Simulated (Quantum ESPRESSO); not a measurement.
**Energy-loss spectra of BeS at finite momentum**

What would EELS show for BeS at finite q? The cell comes from an older database entry, whose edges can differ from later determinations, mostly by under a per cent.

Main program and level: Quantum ESPRESSO 7.5; DFT, PBE, plane waves with norm-conserving potentials (PseudoDojo), scalar-relativistic, Liouville-Lanczos linear response at finite momentum transfer.

Most raw output is cut from this account.

The database entry behind the starting cell differs from later determinations by our own check (0.1 to 0.3 % short, probably kX units), so it need not match the best structure at ambient conditions.

### 1. The structure

Symmetry: F-43m, No. 216, cubic system. The conventional cell has a = 4.850 Å, b = 4.850 Å, c = 4.850 Å, α = 90.00°, β = 90.00°, γ = 90.00°. Nearest to S lie 4 Be at 2.10 Å. Nearest to Be lie 4 S at 2.10 Å. Farther neighbours and most contacts between anions are not listed.

### 2. Ground state

First the ground state: is it a metal or has it a gap?

This step: DFT, PBE, plane waves with norm-conserving potentials (PseudoDojo), scalar-relativistic, ground state (Quantum ESPRESSO 7.5).

File scf.in:

```
&control
  calculation = 'scf'
  prefix = 'x'
  outdir = './tmp'
  pseudo_dir = './'
  verbosity = 'high'
/
&system
  ibrav = 0
  nat = 2
  ntyp = 2
  ecutwfc = 90
  occupations = 'smearing'
  smearing = 'fd'
  degauss = 0.003675
  nbnd = 9
/
&electrons
  conv_thr = 1e-09
  electron_maxstep = 100
/
ATOMIC_SPECIES
  S 1.0 S.upf
  Be 1.0 Be.upf
CELL_PARAMETERS angstrom
  0.000000000000 2.425000000000 2.425000000000
  2.425000000000 0.000000000000 2.425000000000
  2.425000000000 2.425000000000 0.000000000000
ATOMIC_POSITIONS crystal
  S 0.750000000000 0.750000000000 0.750000000000
  Be 0.000000000000 0.000000000000 0.000000000000
K_POINTS automatic
  8 8 8 0 0 0
```

Run with:

```console
> mpirun -n 4 pw.x -nk 4 -in scf.in
```

Run time: 3.3 s. Hardware: 4 MPI ranks of Arm Neoverse V1, shared host; peak memory 0.06 GiB; 13 s of CPU time.

This step gave:

- total energy: -50.14 Ry
- gap on the k-mesh: 3.114 eV
- direct gap on the mesh: 5.664 eV

There is a gap, 3.11 eV on this mesh (points off the mesh can give less).

### 3. Ground state with the final occupations

The ground state once more, with the occupations that the first run showed to fit.

scf.in, as its differences from that of step 2:

```diff
@@ -12,6 +12,3 @@
   ecutwfc = 90
-  occupations = 'smearing'
-  smearing = 'fd'
-  degauss = 0.003675
-  nbnd = 9
+  occupations = 'fixed'
 /
```

Run with:

```console
> mpirun -n 4 pw.x -nk 4 -in scf.in
```

It took 3.1 s on 4 MPI ranks; peak memory 0.06 GiB; 12 s of CPU time.

### 4. Loss function, TDDFT

The inverse dielectric function at finite momentum is what electrons and inelastic X-rays measure.

This step: DFT, PBE, plane waves with norm-conserving potentials (PseudoDojo), scalar-relativistic, Liouville-Lanczos linear response at finite momentum transfer (Quantum ESPRESSO 7.5).

File eels.in:

```
&lr_input
  prefix = 'x'
  outdir = './tmp'
  restart = .false.
/
&lr_control
  calculator = 'lanczos'
  itermax = 300
  q1 = 0.16375
  q2 = 0.0
  q3 = 0.0
  approximation = 'TDDFT'
  pseudo_hermitian = .true.
/
```

File spectrum.in:

```
&lr_input
  prefix = 'x'
  outdir = './tmp'
  eels = .true.
  itermax0 = 300
  itermax = 20000
  extrapolation = 'osc'
  epsil = 0.02205
  units = 1
  start = 0.0
  end = 40
  increment = 0.08
/
```

Run with:

```console
> mpirun -n 4 turbo_eels.x -nk 4 -in eels.in
> turbo_spectrum.x -in spectrum.in
```

The job ended after 2.5 min (4 MPI ranks; peak memory 0.16 GiB).

Read-outs, printed or worked out from the files:

| Quantity | Value |
| --- | --- |
| f-sum rule violated by | 32.82 % |
| centre of weight of the strongest loss peak in the window | 21.04 eV |

|q| = 0.30 Å⁻¹. The momentum lies along (1.00, 0.00, 0.00); sum at mesh points, not converged in k. The loss function −Im 1/ε(q,E), q = 0.30 Å⁻¹ by energy loss; read off at these points:

energy loss (eV), loss function −Im 1/ε(q,E), q = 0.30 Å⁻¹ and a bar:
```
      0.0       0.00 
      2.0       0.00 
      4.0       0.01 
      6.0       0.01 
      8.0       0.04 
     10.0       0.21 ##
     12.0       0.35 ####
     14.0       0.53 ######
     16.0       0.85 #########
     18.0       1.50 ################
     20.0       2.51 ###########################
     21.0       2.75 ##############################
     22.0       2.55 ############################
     24.0       1.53 #################
     26.0       0.82 #########
     28.0       0.45 #####
     30.0       0.27 ###
     32.0       0.17 ##
     34.0       0.11 #
     36.0       0.08 #
     38.0       0.06 #
     40.0       0.04
```

The loss function −Im 1/ε(q,E), q = 0.30 Å⁻¹ has its highest peak at 21.0 eV.

### 5. Loss function, RPA

eels.in, as its differences from that of step 4:

```diff
@@ -11,3 +11,3 @@
   q3 = 0.0
-  approximation = 'TDDFT'
+  approximation = 'RPA_with_CLFE'
   pseudo_hermitian = .true.
```

spectrum.in is that of step 4.

Wall time 2.5 min (4 MPI ranks); peak memory 0.16 GiB.

Read-outs, printed or worked out from the files:

```
f-sum rule violated by                                    : 33.33 %
centre of weight of the strongest loss peak in the window : 21.15 eV
```

|q| = 0.30 Å⁻¹. The momentum lies along (1.00, 0.00, 0.00); sum at mesh points, not converged in k. Table of loss function −Im 1/ε(q,E), q = 0.30 Å⁻¹ by energy loss; read off at these points:

```csv
energy loss (eV),"loss function −Im 1/ε(q,E), q = 0.30 Å⁻¹"
0.0,0
1.0,0.00141
2.0,0.00289
3.0,0.00455
4.0,0.00651
5.0,0.00901
6.0,0.0125
7.0,0.0185
8.0,0.0351
9.0,0.131
10.0,0.217
11.0,0.287
12.0,0.359
13.0,0.441
14.0,0.544
15.0,0.678
16.0,0.858
17.0,1.10
18.0,1.43
19.0,1.83
20.0,2.22
21.0,2.44
21.2,2.45
22.0,2.34
23.0,1.97
24.0,1.54
25.0,1.16
26.0,0.873
27.0,0.664
28.0,0.514
29.0,0.404
30.0,0.323
31.0,0.263
32.0,0.216
33.0,0.179
34.0,0.149
35.0,0.125
36.0,0.105
37.0,0.0883
38.0,0.0742
39.0,0.0624
40.0,0.0524
```

The centre of weight of the strongest loss peak goes from 21.0 to 21.2 eV, at about the same cost.

### 6. Summary of results

```json
{"centre of weight of the strongest loss peak in the window (loss function, TDDFT, q = 0.30 per Å)": "21.0 eV", "centre of weight of the strongest loss peak in the window (loss function, RPA, q = 0.30 per Å)": "21.2 eV"}
```

In words: The centre of weight of the loss peak changes by under 1 % in “loss function, RPA”. At q = 0.30 Å⁻¹ the loss function has distinct maxima near 21.0 eV. Heights and fine structure depend on the k-mesh and the broadening typed, and on the length of the Lanczos chain. The window ends at 40 eV, and stronger loss can lie above it. Excitons are missing, and the PBE gap shifts the onset of loss.

[Machine, clock, banner and «Message from routine» lines are left out of the logs.]

[Logs are printed without paths, hosts, clocks, repeated set-up lines and the standing remarks that a program may print on its own settings, such as how far it seeks lower states.]

[Hosts, paths, dates, database ids (printed as entryN), source tags and the programs' standing remarks are cut or masked in the printed files.]
